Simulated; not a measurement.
**Collinear magnetic orders of LiVO2**

Does LiVO2 prefer parallel or opposed moments?

Program: an electronic-structure code. Level of theory: PBEsol with U = 3.2 eV on V d; plane-wave spin-polarised DFT, collinear, default PAW files, self-consistent single point. Results are calculated unless marked as measured.

## Step 1: The starting structure

The structure is trigonal, space group R-3m (No. 166). Conventional cell: a = 2.837 Å, b = 2.837 Å, c = 14.773 Å, α = 90.00°, β = 90.00°, γ = 120.00°. Nearest to Li lie 6 O at 2.12 Å. Nearest to V lie 6 O at 1.98 Å. O has 3 V at 1.98 Å and 3 Li at 2.12 Å nearest. Farther neighbours and most contacts between anions are not listed.

## Step 2: Start 1: ferro +

A self-consistent run from these starting moments shows which magnetic state they lead to.

All moments start parallel, the simplest order.

input.yaml

```yaml
crystal:
  lattice:
    - [1.41865, 0.8190579594, 4.9244666667]
    - [-1.41865, 0.8190579594, 4.9244666667]
    - [0.0, -1.6381159188, 4.9244666667]
  atoms:
    - { symbol: Li, position: [0.0, 0.0, 0.0] }
    - { symbol: V, position: [0.5, 0.5, 0.5], spin: 2.0 }
    - { symbol: O, position: [0.2418, 0.2418, 0.2418] }
    - { symbol: O, position: [0.7582, 0.7582, 0.7582] }
magnetization:
  spin_polarized: true
kpoints:
  mp_grid: { grid: [12, 12, 12] }
hamiltonian:
  xc: pbesol
  hubbard: { sites: [{ species: V, l: d, u_eff: 3.2 }] }
scf:
  occupations: { method: fermi_dirac, width: 0.05 }
checkpoint:
  write: ground.run
  compress: false
  write_wavefunctions: false
  write_every: 100000
```

On the command line:

```console
dft run input.yaml --threads 2 --pin off --max-ram 5120MiB --backend cpu --events-out ev --progress --plain --runs-dir out
```

Numbers of over 12 decimals in the logs are rounded to 6 here.

The log of the run:

```text
basis.fft_grid_basis auto: the FFT boxes are laid along the combinations [[1, 0, -1], [0, 1, -1], [0, 0, 1]] of the cell's own vectors, 2.837, 2.837 and 5.190 Å long. The dense box has 20×20×36 points. Along the cell's own vectors, as sized, it would have 36×36×36, 3.24 times as many. Of the 12 symmetry operations that the crystal satisfies within crystal.symmetry.tolerance (time reversal apart; of a slab, those that [...]
Li: projections on atomic orbitals take those of the free atom 1s2 2s1, of charge +0.00 (hamiltonian.pseudopotentials.projection_atoms); the dataset's partial waves leave at most 8.9e-11 of an orbital's norm unspanned inside its sphere
V: projections on atomic orbitals take those of the free atom [Ne] 3s2 3p6 3d3 4s2, of charge +0.00 (hamiltonian.pseudopotentials.projection_atoms); the dataset's partial waves leave at most 5.8e-7 of an orbital's norm unspanned inside its sphere
O: projections on atomic orbitals take those of the free atom [He] 2s2 2p4, of charge +0.00 (hamiltonian.pseudopotentials.projection_atoms); the dataset's partial waves leave at most 1.9e-8 of an orbital's norm unspanned inside its sphere
Engine: dft, aarch64-unknown-linux-gnu
Pseudopotentials: kind: paw
Pseudopotential: Li, paw, valence charge 3, recommended cutoff 420 eV (normal), Li.paw
Pseudopotential: V, paw, valence charge 13, recommended cutoff 420 eV (normal), V.paw
Pseudopotential: O, paw, valence charge 6, recommended cutoff 420 eV (normal), O.paw
Functional definition: PBEsol
  exchange = pbesol_x
  correlation = pbesol_c
Crystal: 4 atoms, lattice volume = 34.332 Å³
Basis set: ecut = 420 eV, 671 PW (Γ), FFT grids on a1−a3, a2−a3, a3
Bands: 19, of which v1, the nominal top of the filled ones, is band 14 counted from 1 (13 counted from 0)
Symmetry: 12 space group operations
Space group: R-3m (ITA 166), of the structure as read, at distance tolerance 3.3e-5 Å
Magnetic group: BNS 166.97 (UNI 1327), of the structure as read, at distance tolerance 3.3e-5 Å
k-points: 189 of 1728
Non-local potential: Li, projectors of the file, l = 0: 3, l = 1: 2, l = 2: 1
Non-local potential: V, projectors of the file, l = 0: 3, l = 1: 2, l = 2: 3, l = 3: 1
Non-local potential: O, projectors of the file, l = 0: 2, l = 1: 2, l = 2: 1
PAW form: soft (Blöchl's): semilocal exchange-correlation on the pseudo side does not see the compensation charge
PAW frozen core: V, regenerated for the run's functional, and the local potential with it (the file was generated under x = pbe(κ = 0.804, μ = 0.219515), c = pbe(β = 0.066725))
PAW frozen core: O, regenerated for the run's functional, and the local potential with it (the file was generated under x = pbe(κ = 0.804, μ = 0.219515), c = pbe(β = 0.066725))
PAW one-centre angular grid: Li, 110 points (default); XC on 64 Gauss nodes
PAW one-centre angular grid: V, 590 points (default); XC on 64 Gauss nodes
PAW one-centre angular grid: O, 110 points (default); XC on 64 Gauss nodes
Initial density: superposition of atomic densities (chi_scale 0.1, normalization cell, long waves kept (reshape's long-wave potential 0.07 eV rms))
Starting moments: Σ|m| = 2 μB on 1 of 4 sites
Initial wavefunctions: pseudopotential atomic-orbital guess
Functional: x = pbesol(κ = 0.804, μ = 0.123457), c = pbesol(β = 0.046)
SCF iter   1: F=—  HF=-4211.359025 eV  |F-HF|=—  |Δ(HF+E_count)|=         —  Δρ=7.37e-2 (↑7.37e-2 ↓5.04e-2)  dr2=5.45e0  dr2_m=1.63e-1  M=2.000 μB ∫|m|=2.332 μB  β_m=1.00  ethr=3.10e-3  ⟨swp⟩=4.1  Hψ=28065  notcnv=0
preconditioner: auto → Kerker (q_TF=auto, 2.637 Å⁻¹)  [metal: Δε(μ)=0.018 eV  Ē_g=10.772 eV  σ=0.050 eV  W_gap=0.09  n_scr=10 (ndim 8)  ℏωp=26.9 eV  f_vac=0.000  D(μ)=2.06/eV (n_scr^D=22)]
spin=Collinear: Kerker preconditioning applied to the charge; magnetization (m = ρ↑ − ρ↓) channel mixes plain (no charge-response kernel on spin).
SCF iter   2: F=—  HF=-4211.062005 eV  |F-HF|=—  |Δ(HF+E_count)|=   2.97e-1  Δρ=2.46e-2 (↑2.46e-2 ↓2.25e-2)  dr2=8.87e-1  dr2_m=1.65e-2  M=2.000 μB ∫|m|=2.253 μB  β_m=0.30  ethr=3.10e-3  ⟨swp⟩=2.5  Hψ=16821  notcnv=0  defer=189
SCF iter   3: F=—  HF=-4211.170919 eV  |F-HF|=—  |Δ(HF+E_count)|=   1.09e-1  Δρ=1.98e-2 (↑1.98e-2 ↓1.43e-2)  dr2=3.79e-1  dr2_m=2.47e-2  M=2.000 μB ∫|m|=2.203 μB  β_m=0.30  ethr=3.10e-3  ⟨swp⟩=2.0  Hψ=8820  notcnv=0  defer=189
SCF iter   4: F=—  HF=-4211.253557 eV  |F-HF|=—  |Δ(HF+E_count)|=   8.26e-2  Δρ=1.36e-2 (↑1.36e-2 ↓8.15e-3)  dr2=5.02e-2  dr2_m=2.35e-2  M=2.000 μB ∫|m|=2.160 μB  β_m=0.30  ethr=1.35e-3  ⟨swp⟩=2.1  Hψ=11709  notcnv=0  defer=189
SCF iter   5: F=—  HF=-4211.334797 eV  |F-HF|=—  |Δ(HF+E_count)|=   8.12e-2  Δρ=1.11e-2 (↑1.11e-2 ↓5.96e-3)  dr2=2.97e-2  dr2_m=1.97e-2  M=2.000 μB ∫|m|=2.148 μB  β_m=1.00  ethr=1.79e-4  ⟨swp⟩=2.5  Hψ=12398  notcnv=0  defer=189
SCF iter   6: F=—  HF=-4211.407541 eV  |F-HF|=—  |Δ(HF+E_count)|=   7.27e-2  Δρ=5.96e-3 (↑5.96e-3 ↓2.31e-3)  dr2=9.82e-3  dr2_m=2.51e-3  M=2.000 μB ∫|m|=2.127 μB  β_m=0.30  ethr=1.06e-4  ⟨swp⟩=2.1  Hψ=12623  notcnv=0  defer=189
SCF iter   7: F=—  HF=-4211.462442 eV  |F-HF|=—  |Δ(HF+E_count)|=   5.49e-2  Δρ=6.42e-3 (↑6.42e-3 ↓1.55e-3)  dr2=5.83e-3  dr2_m=3.91e-3  M=2.000 μB ∫|m|=2.109 μB  β_m=0.30  ethr=3.51e-5  ⟨swp⟩=2.6  Hψ=11342  notcnv=0  defer=189
Mixer restart at iter 7: flushing history
spin-set hold released at iteration 7 (site moments contracting): the magnetisation degrees of freedom join the quasi-Newton model from the next iteration; the mixer history was flushed
SCF iter   8: F=—  HF=-4211.504123 eV  |F-HF|=—  |Δ(HF+E_count)|=   4.17e-2  Δρ=6.65e-3 (↑6.65e-3 ↓1.43e-3)  dr2=5.75e-3  dr2_m=4.19e-3  M=2.000 μB ∫|m|=2.096 μB  β_m=0.41  ethr=2.08e-5  ⟨swp⟩=1.3  Hψ=8056  notcnv=0  defer=189
SCF iter   9: F=—  HF=-4211.580375 eV  |F-HF|=—  |Δ(HF+E_count)|=   7.63e-2  Δρ=2.65e-3 (↑2.65e-3 ↓1.59e-3)  dr2=1.16e-3  dr2_m=9.40e-4  M=2.000 μB ∫|m|=2.059 μB  β_m=0.61  ethr=2.05e-5  ⟨swp⟩=2.0  Hψ=13550  notcnv=0  defer=189
[...]
SCF iter  11: F=—  HF=-4211.585316 eV  |F-HF|=—  |Δ(HF+E_count)|=   2.26e-4  Δρ=4.86e-4 (↑2.92e-4 ↓4.86e-4)  dr2=1.22e-4  dr2_m=1.65e-5  M=2.000 μB ∫|m|=2.046 μB  β_m=0.77  ethr=8.78e-7  ⟨swp⟩=2.3  Hψ=10782  notcnv=0  defer=189
SCF iter  12: F=—  HF=-4211.585347 eV  |F-HF|=—  |Δ(HF+E_count)|=   3.14e-5  Δρ=1.21e-4 (↑1.21e-4 ↓4.83e-5)  dr2=4.96e-6  dr2_m=1.40e-6  M=2.000 μB ∫|m|=2.044 μB  β_m=0.89  ethr=4.37e-7  ⟨swp⟩=2.0  Hψ=8895  notcnv=0  defer=189
SCF iter  13: F=—  HF=-4211.585351 eV  |F-HF|=—  |Δ(HF+E_count)|=   3.60e-6  Δρ=3.25e-5 (↑3.25e-5 ↓1.63e-5)  dr2=7.79e-7  dr2_m=8.88e-8  M=2.000 μB ∫|m|=2.044 μB  β_m=0.94  ethr=1.77e-8  ⟨swp⟩=2.0  Hψ=11686  notcnv=0  defer=189
SCF iter  14: F=—  HF=-4211.585351 eV  |F-HF|=—  |Δ(HF+E_count)|=   2.30e-7  Δρ=1.14e-5 (↑1.14e-5 ↓6.07e-6)  dr2=1.07e-7  dr2_m=9.48e-9  M=2.000 μB ∫|m|=2.044 μB  β_m=0.97  ethr=2.78e-9  ⟨swp⟩=2.3  Hψ=11898  notcnv=0  defer=189
SCF iter  15: F=-4211.585351 eV  HF=-4211.585351 eV  |F-HF|=2.10e-8  |Δ(HF+E_count)|=   2.54e-8  Δρ=3.72e-6 (↑3.72e-6 ↓2.71e-6)  dr2=2.84e-8  dr2_m=4.04e-10  M=2.000 μB ∫|m|=2.044 μB  ethr=3.57e-10  ⟨swp⟩=2.0  Hψ=13986  notcnv=0
SCF 1 converged in 15 iterations: F = -4211.585351 eV  dr2 = 2.84e-8
  greatest PAW one-centre occupation: 1.000 electrons in one spin orbital (limit 2), on the Li atom at site 0 (counted from 0), in its partial waves of l = 0
Symmetry: 4 space group operations
k-points: 476 of 1728
Initial density: read from a saved state, or passed on in memory by an earlier SCF of this step, an earlier step, the calling program or the single point that the run made first
Starting moments: Σ|m| = 2 μB on 1 of 4 sites; this step starts from the density that it was given
Initial wavefunctions: those read from a saved state, or passed on in memory by an earlier step or the calling program
iter 1 solved again at ethr=1.02e-10 eV; its pass at ethr=3.57e-6 eV (dr2=2.87e-8 eV) is discarded
SCF iter   1: F=—  HF=-4211.585351 eV  |F-HF|=—  |Δ(HF+E_count)|=         —  Δρ=3.78e-6 (↑3.78e-6 ↓2.74e-6)  dr2=2.86e-8  dr2_m=4.03e-10  M=2.000 μB ∫|m|=2.044 μB  ethr=1.02e-10  ⟨swp⟩=1.0  Hψ=97367  notcnv=0
preconditioner: auto → none  [insulator: Δε(μ)=1.601 eV  Ē_g=11.985 eV  σ=0.050 eV  W_gap=1.00  n_scr=10 (ndim 8)  ℏωp=26.9 eV  f_vac=0.000  D(μ)=0.00/eV (n_scr^D=0)  ε∞_Penn≈6.0]
SCF iter   2: F=—  HF=-4211.585355 eV  |F-HF|=—  |Δ(HF+E_count)|=   3.67e-6  Δρ=1.40e-4 (↑1.40e-4 ↓1.01e-4)  dr2=2.02e-5  dr2_m=2.33e-7  M=2.000 μB ∫|m|=2.044 μB  ethr=3.57e-6  ⟨swp⟩=1.0  Hψ=69931  notcnv=0
SCF iter   3: F=—  HF=-4211.585351 eV  |F-HF|=—  |Δ(HF+E_count)|=   3.66e-6  Δρ=1.34e-5 (↑1.34e-5 ↓7.77e-6)  dr2=1.89e-7  dr2_m=3.68e-9  M=2.000 μB ∫|m|=2.044 μB  ethr=8.54e-8  ⟨swp⟩=1.0  Hψ=39984  notcnv=0
SCF iter   4: F=-4211.585351 eV  HF=-4211.585351 eV  |F-HF|=9.46e-10  |Δ(HF+E_count)|=   8.07e-9  Δρ=1.20e-6 (↑1.20e-6 ↓7.91e-7)  dr2=1.10e-9  dr2_m=1.99e-11  M=2.000 μB ∫|m|=2.044 μB  ethr=3.57e-10  ⟨swp⟩=1.0  Hψ=39984  notcnv=0
an SCF along what the orbitals of the run's state read of its open shells (or to have them read: on a GPU, or by another smearing), with 8 of the crystal's symmetry operations given up (476 k-points in place of 189), reached no lower state that the run goes on to. This is no proof of a minimum
SCF converged after 15 iterations
Magnetization: 2.0000 μB (15.0000 up, 13.0000 down)
Absolute magnetization: 2.0451 μB (∫|ρ↑−ρ↓|, with the PAW one-centre terms)
Spin contamination: 0.0106 ħ² per cell (⟨S²⟩ above its minimum at these occupations)
Per-site moments (μB) at R_I (Å): [(-0.000801896, 0.876213), (1.498842, 0.816236), (0.017445, 0.816236), (0.017445, 0.816236)]
Free energy (F): -4211.585351 eV
Harris-Foulkes:  -4211.585351 eV  (|F-HF|=2.10e-8)
Internal energy: -4211.585351 eV  (E = F + TS)
E sigma→0 (E₀):  -4211.585351 eV
Entropy (-TS):   -0.000000 eV (-0.000 meV/atom)
Fermi energy:    11.959769 eV
--- Per-component energies (eV) ---
  E_band       = -263.354466
  E_kinetic    = 713.279804
  E_local      = -2083.828857  (includes V_loc(G=0)·N_el)
  E_nonlocal   = 20.870776
  E_hartree    = 868.651461
  E_xc         = -287.739091
  E_vxc        = -368.236736  (∫ρ·V_xc dr)
  E_hubbard    = 1.935144  (on-site DFT+U / exact-exchange correction)
  E_vhub       = -1.587764  (the Hubbard potential's part of the band-sum identity)
  E_paw        = -1411.918681  (= ΣΔE_a)
  E_vpaw       = -281.153277  (= ΣTr[D̂ρ^β])
  E_aug_tail   = 0.005218  (compensation charges beyond the density's cutoff)
  E_ewald      = -2033.061380
  E_core_change = 0.220255  (= ΣΔE_core)
  E_smearing   = -0.000000  (= −TS)
  E_closure    = -0.000000  (closes the sum)
  Σ components = -4211.585351   (vs F -4211.585351, Δ=0.00e0)
Occupation matrices written to <dir>
```

Wall time 74 s (2 threads of Arm Neoverse V2, shared host); peak memory 1.8 GiB; 2.4 min of CPU time.

Site moment by atom:

| atom | site moment (μB) |
| --- | --- |
| Li1 | 0.00 |
| V2 | 1.50 |
| O3 | 0.02 |
| O4 | 0.02 |

The run ends ferromagnetic, with moments up to 1.50 μB.

## Step 3: Order 2, typed as antiferro q=(1/2,1/2,1/2) +−

Wavevectors q are in fractions of the reciprocal vectors of the first cell as typed.

Opposed moments come next; the k mesh has the same density, so that energies compare.

To compare like with like, the orbital state of the lowest run so far is carried over.

The cell is doubled to 8 atoms to hold this order.

input.yaml

```yaml
crystal:
  lattice:
    - [2.8373, 1.6381159188, 9.8489333334]
    - [0.0, 1.6381159188, 9.8489333334]
    - [1.41865, -0.8190579594, 9.8489333334]
  atoms:
    - { symbol: Li, position: [0.0, 0.0, 0.0] }
    - { symbol: Li, position: [0.5, 0.0, 0.0] }
    - { symbol: V, position: [0.75, 0.5, 0.5], spin: 2.0 }
    - { symbol: V, position: [0.25, 0.5, 0.5], spin: -2.0 }
    - { symbol: O, position: [0.8791, 0.2418, 0.2418] }
    - { symbol: O, position: [0.3791, 0.2418, 0.2418] }
    - { symbol: O, position: [0.6209, 0.7582, 0.7582] }
    - { symbol: O, position: [0.1209, 0.7582, 0.7582] }
magnetization:
  spin_polarized: true
kpoints:
  mp_grid: { grid: [6, 12, 12] }
hamiltonian:
  xc: pbesol
  hubbard:
    occupation_matrices:
      a1_more:
        matrix:
          - [0.1864, 0.0, 0.0, 0.0, 0.0]
          - [0.0, 0.5565, 0.0, 0.0, 0.3427]
          - [0.0, 0.0, 0.5565, 0.3427, 0.0]
          - [0.0, 0.0, 0.3427, 0.6889, 0.0]
          - [0.0, 0.3427, 0.0, 0.0, 0.6889]
      a1_less:
        matrix:
          - [0.1008, 0.0, 0.0, 0.0, 0.0]
          - [0.0, 0.1785, 0.0, 0.0, -0.0648]
          - [0.0, 0.0, 0.1785, -0.0648, 0.0]
          - [0.0, 0.0, -0.0648, 0.1382, 0.0]
          - [0.0, -0.0648, 0.0, 0.0, 0.1382]
    sites:
      - { site: 2, l: d, u_eff: 3.2, starting_ns: [{ spin: up, occupation_matrix: a1_more }, { spin: down, occupation_matrix: a1_less }] }
      - { site: 3, l: d, u_eff: 3.2, starting_ns: [{ spin: up, occupation_matrix: a1_less }, { spin: down, occupation_matrix: a1_more }] }
scf:
  occupations: { method: fermi_dirac, width: 0.05 }
  lower_state_search: "off"
checkpoint:
  write: ground.run
  compress: false
  write_wavefunctions: false
  write_every: 100000
```

The log of the run:

```text
[...]
Crystal: 8 atoms, lattice volume = 68.664 Å³
Basis set: ecut = 420 eV, 1353 PW (Γ), FFT grids on a1−a3, a2−a3, a3
Bands: 38, of which v1, the nominal top of the filled ones, is band 28 counted from 1 (27 counted from 0)
Symmetry: 12 space group operations
[...]
k-points: 98 of 864
[...]
Starting moments: Σ|m| = 4 μB on 2 of 8 sites
Starting magnetic order: antiferromagnet; a translation exchanges its spin sublattices: spin-degenerate at every k-point
[...]
SCF iter   1: F=—  HF=-8423.930202 eV  |F-HF|=—  |Δ(HF+E_count)|=         —  Δρ=6.31e-2 (↑6.31e-2 ↓6.31e-2)  dr2=8.81e0  dr2_m=5.06e-1  M=0.000 μB ∫|m|=4.119 μB  β_m=1.00  ethr=3.10e-3  ⟨swp⟩=5.7  Hψ=12552  notcnv=0  defer=25
[...]
spin=Collinear: Resta preconditioning applied to the charge; magnetization (m = ρ↑ − ρ↓) channel mixes plain (no charge-response kernel on spin).
SCF iter   2: F=—  HF=-8423.136178 eV  |F-HF|=—  |Δ(HF+E_count)|=   7.94e-1  Δρ=2.63e-2 (↑2.63e-2 ↓2.63e-2)  dr2=1.44e0  dr2_m=3.09e-2  M=0.000 μB ∫|m|=4.100 μB  β_m=1.00  ethr=3.10e-3  ⟨swp⟩=2.0  Hψ=7642  notcnv=0  defer=202
[...]
SCF iter  14: F=-8423.173025 eV  HF=-8423.173025 eV  |F-HF|=1.11e-10  |Δ(HF+E_count)|=   2.44e-9  Δρ=4.33e-7 (↑4.33e-7 ↓4.33e-7)  dr2=4.05e-10  dr2_m=1.96e-11  M=0.000 μB ∫|m|=4.082 μB  ethr=4.14e-11  ⟨swp⟩=1.0  Hψ=9708  notcnv=0
SCF 1 converged in 14 iterations: F = -8423.173025 eV  dr2 = 4.05e-10
[...]
SCF converged after 14 iterations
an eigenvalue changed by more than its tolerance at an iteration that met the thresholds in force, so the SCF went on 1 time: the last check found none over its tolerance
Magnetization: 0.0000 μB (28.0000 up, 28.0000 down)
Absolute magnetization: 4.0832 μB (∫|ρ↑−ρ↓|, with the PAW one-centre terms)
[...]
Per-site moments (μB) at R_I (Å): [(-6.41141955411069e-17, 0.876213), (6.146890311305845e-17, 0.876213), (1.498326, 0.816236), (-1.498326, 0.816236), (-0.017586, 0.816236), (0.017586, 0.816236), (-0.017586, 0.816236), (0.017586, 0.816236)]
Free energy (F): -8423.173025 eV
[...]
Internal energy: -8423.173024 eV  (E = F + TS)
E sigma→0 (E₀):  -8423.173024 eV
Entropy (-TS):   -0.000000 eV (-0.000 meV/atom)
Fermi energy:    11.962255 eV
[...]
--- Specified on-site occupations, and those of the state reported ---
  electrons in the specified blocks: 6.8228 specified, 6.8232 found
  site 3 (l=d) ↑: largest change of an orbital's occupation 0.0002; electrons 0.7342 specified, 0.7347 found; spectral distance 0.0003
  site 2 (l=d) ↓: largest change of an orbital's occupation 0.0002; electrons 0.7342 specified, 0.7347 found; spectral distance 0.0003
[...]
Occupation matrices written to <dir>
```

Wall time 15 s (2 threads); peak memory 0.66 GiB; 28 s of CPU time.

Site moment by atom:

| atom | site moment (μB) |
| --- | --- |
| Li1 | 0.00 |
| Li2 | 0.00 |
| V3 | 1.50 |
| V4 | -1.50 |
| O5 | -0.02 |
| O6 | 0.02 |
| O7 | -0.02 |
| O8 | 0.02 |

The run ends antiferromagnetic, with moments up to 1.50 μB, 0.290 meV an atom below the first run in free energy.

## Step 4: Start 3: antiferro q=(0,0,1/2) +−

The density is converged from the given moments; the state reached depends on that start.

To compare like with like, the orbital state of the lowest run so far is carried over.

The cell is doubled to 8 atoms to hold this order.

This run holds the same structure in another cell (a 10.380 → 5.190 Å, b 9.984 → 5.190 Å, c 9.984 → 10.380 Å, α 16.3 → 31.7°, β 15.9 → 31.7°, γ 15.9 → 31.7°).

input.yaml

```yaml
crystal:
  lattice:
    - [1.41865, 0.8190579594, 4.9244666667]
    - [-1.41865, 0.8190579594, 4.9244666667]
    - [0.0, -3.2762318376, 9.8489333334]
  atoms:
    - { symbol: Li, position: [0.0, 0.0, 0.0] }
    - { symbol: Li, position: [0.0, 0.0, 0.5] }
    - { symbol: V, position: [0.5, 0.5, 0.25], spin: 2.0 }
    - { symbol: V, position: [0.5, 0.5, 0.75], spin: -2.0 }
    - { symbol: O, position: [0.2418, 0.2418, 0.1209] }
    - { symbol: O, position: [0.2418, 0.2418, 0.6209] }
    - { symbol: O, position: [0.7582, 0.7582, 0.3791] }
    - { symbol: O, position: [0.7582, 0.7582, 0.8791] }
magnetization:
  spin_polarized: true
kpoints:
  mp_grid: { grid: [12, 12, 6] }
hamiltonian:
  xc: pbesol
  hubbard:
    occupation_matrices:
      a1_more:
        matrix:
          - [0.1864, 0.0, 0.0, 0.0, 0.0]
          - [0.0, 0.5564, 0.0, 0.0, 0.3426]
          - [0.0, 0.0, 0.5564, 0.3426, 0.0]
          - [0.0, 0.0, 0.3426, 0.6888, 0.0]
          - [0.0, 0.3426, 0.0, 0.0, 0.6888]
      a1_less:
        matrix:
          - [0.101, 0.0, 0.0, 0.0, 0.0]
          - [0.0, 0.1785, 0.0, 0.0, -0.0647]
          - [0.0, 0.0, 0.1785, -0.0647, 0.0]
          - [0.0, 0.0, -0.0647, 0.1384, 0.0]
          - [0.0, -0.0647, 0.0, 0.0, 0.1384]
    sites:
      - { site: 2, l: d, u_eff: 3.2, starting_ns: [{ spin: up, occupation_matrix: a1_more }, { spin: down, occupation_matrix: a1_less }] }
      - { site: 3, l: d, u_eff: 3.2, starting_ns: [{ spin: up, occupation_matrix: a1_less }, { spin: down, occupation_matrix: a1_more }] }
scf:
  occupations: { method: fermi_dirac, width: 0.05 }
  lower_state_search: "off"
checkpoint:
  write: ground.run
  compress: false
  write_wavefunctions: false
  write_every: 100000
```

The log of the run:

```text
[...]
Crystal: 8 atoms, lattice volume = 68.664 Å³
Basis set: ecut = 420 eV, 1341 PW (Γ), FFT grids on a1−a2, a2, −a1−a2+a3
Bands: 38, of which v1, the nominal top of the filled ones, is band 28 counted from 1 (27 counted from 0)
Symmetry: 4 space group operations
[...]
k-points: 242 of 864
[...]
Starting moments: Σ|m| = 4 μB on 2 of 8 sites
[...]
Free energy (F): -8423.299337 eV
[...]
Internal energy: -8423.299337 eV  (E = F + TS)
E sigma→0 (E₀):  -8423.299337 eV
Entropy (-TS):   -0.000000 eV (-0.000 meV/atom)
Fermi energy:    11.714182 eV
[...]
--- Specified on-site occupations, and those of the state reported ---
  electrons in the specified blocks: 6.8232 specified, 6.8216 found
[...]
Occupation matrices written to <dir>
[key lines of the parts left out:]
SCF converged after 17 iterations
Magnetization: 0.0000 μB (28.0000 up, 28.0000 down)
```

The job ended after 33 s (2 threads; peak memory 1.1 GiB; 65 s of CPU time).

Site moment by atom:

| atom | site moment (μB) |
| --- | --- |
| Li1 | 0.00 |
| Li2 | 0.00 |
| V3 | 1.43 |
| V4 | -1.43 |
| O5 | 0.00 |
| O6 | 0.00 |
| O7 | 0.00 |
| O8 | 0.00 |

The run ends antiferromagnetic, with moments up to 1.43 μB, 16.1 meV an atom below the first run in free energy.

(Part 1 of 2 ends here.)

[Logs and program files are shortened in this print: banners, set-up blocks, solver, clock and traceback lines can be left out without a mark of their own.]

[Logs are printed without paths, hosts, clocks, repeated set-up lines and the standing remarks that a program may print on its own settings, such as how far it seeks lower states.]

[Hosts, paths, dates, database ids (printed as entryN), source tags and the programs' standing remarks are cut or masked in the printed files.]

[Where a cell is said to come from a database of computed structures, the database is the Materials Project.]
